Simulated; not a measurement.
# Fe4N: parallel and opposed starts

Wanted: the moments of Fe4N and the energy of each order that was tried.

Program: an electronic-structure code. Level of theory: PBEsol; plane-wave spin-polarised DFT, collinear, PAW, self-consistent single point; PAW set soft_1. Results are calculated unless marked as measured.

## 1. The starting structure

Symmetry: Pm-3m, No. 221, cubic system. The conventional cell has a = 3.674 Å, b = 3.674 Å, c = 3.674 Å, α = 90.00°, β = 90.00°, γ = 90.00°. Fe has 2 N at 1.84 Å nearest. Fe has 12 Fe at 2.60 Å nearest. Nearest to N lie 6 Fe at 1.84 Å. Farther neighbours and most contacts between anions are not listed.

## 2. Start 1: ferro ++++

The first start has every moment pointing the same way.

input.yaml reads:

```yaml
crystal:
  lattice:
    - [3.673673, 0.0, 0.0]
    - [0.0, 3.673673, 0.0]
    - [0.0, 0.0, 3.673673]
  atoms:
    - { symbol: Fe, position: [0.0, 0.5, 0.5], spin: 2.8 }
    - { symbol: Fe, position: [0.5, 0.5, 0.0], spin: 2.8 }
    - { symbol: Fe, position: [0.5, 0.0, 0.5], spin: 2.8 }
    - { symbol: Fe, position: [0.0, 0.0, 0.0], spin: 2.8 }
    - { symbol: "N", position: [0.5, 0.5, 0.5] }
magnetization:
  spin_polarized: true
kpoints:
  mp_grid: { grid: [12, 12, 12] }
hamiltonian:
  xc: pbesol
  pseudopotentials: { kind: paw, paw: { folder: soft_1 }, xc_functional: pbe }
scf:
  occupations: { method: fermi_dirac, width: 0.1 }
  lower_state_search: "off"
checkpoint:
  write: ground.run
  compress: false
  write_wavefunctions: false
  write_every: 100000
```

Started as:

```console
> dft run input.yaml --threads 4 --pin off --max-ram 8192MiB --backend cpu --events-out ev --progress --plain --runs-dir out
```

The runs that follow: start 2: antiferro ++−−; order 3, typed as antiferro q=(0,1/2,1/2) +−+−+−+−; order 4, typed as antiferro q=(0,0,1/2) +−+−+−−+; order 5, typed as antiferro q=(1/2,1/2,1/2) +−+−+−+−; the states side by side. Settings of the main run: cutoff 420 eV, 12×12×12 k-mesh, Fermi-Dirac occupations, smearing width 0.1 eV, search for lower states off, start orbitals atoms, PAW set soft 1.

Before running: what should come out for the largest site moment in that state and net moment a cell in that state?

The site moments add up to 7.29 μB, near the cell's 7.59 μB; the rest lies between the atoms. Symmetry leaves 3 kinds of site among the 5 atoms, and equivalent atoms carry values of equal size. Of the runs that finished, the ferromagnetic state from the start «ferro ++++» lies lowest, with moments up to 2.95 μB, 21 meV a magnetic atom below the next, an antiferromagnetic state.

* lowest state found: ferromagnetic (started as ferro ++++)
* largest site moment in that state: 2.95 μB
* net moment a cell in that state: 7.59 μB
* next state: antiferromagnetic, 20.9 meV a magnetic atom higher

4 of 5 starts lost or turned typed moments, so their energies belong to the state reached, not the one typed. A coupling run on the lowest state with moments reads a negative rotation (-72 meV a cell at q = (0.00, 0.00, -0.50) of its cell, a point of a coarse mesh), so another order, collinear or not, may lie lower; for orders in the ranking the self-consistent energies outweigh this reading.

Measured cost of this study's runs, whether or not they are used above (PBEsol, spin-polarised, Fe4N, cutoff 420 eV), all on 4 threads of Arm Neoverse V2, shared host:

| run | atoms | k-mesh | runs | wall time |
| --- | --- | --- | --- | --- |
| SCF | 5 | 12×12×12 | 2 | 11 to 50 s each |
| SCF | 10 | 12×6×12 | 1 | 2.2 min |
| SCF | 10 | 12×12×6 | 1 | 1.7 min |
| SCF | 10 | 6×12×12 | 1 | 36 s |
| SCF, exchange couplings and bands, from a saved state | 5 | 12×12×12 | 1 | 25 min |

Each time is that of one step. Some steps read the files of earlier runs, which need not all be listed here.

[Logs and program files are shortened in this print: banners, set-up blocks, solver, clock and traceback lines can be left out without a mark of their own.]

[Logs are printed without paths, hosts, clocks, repeated set-up lines and the standing remarks that a program may print on its own settings, such as how far it seeks lower states.]

[Hosts, paths, dates, database ids (printed as entryN), source tags and the programs' standing remarks are cut or masked in the printed files.]

[Where a cell is said to come from a database of computed structures, the database is the Materials Project.]
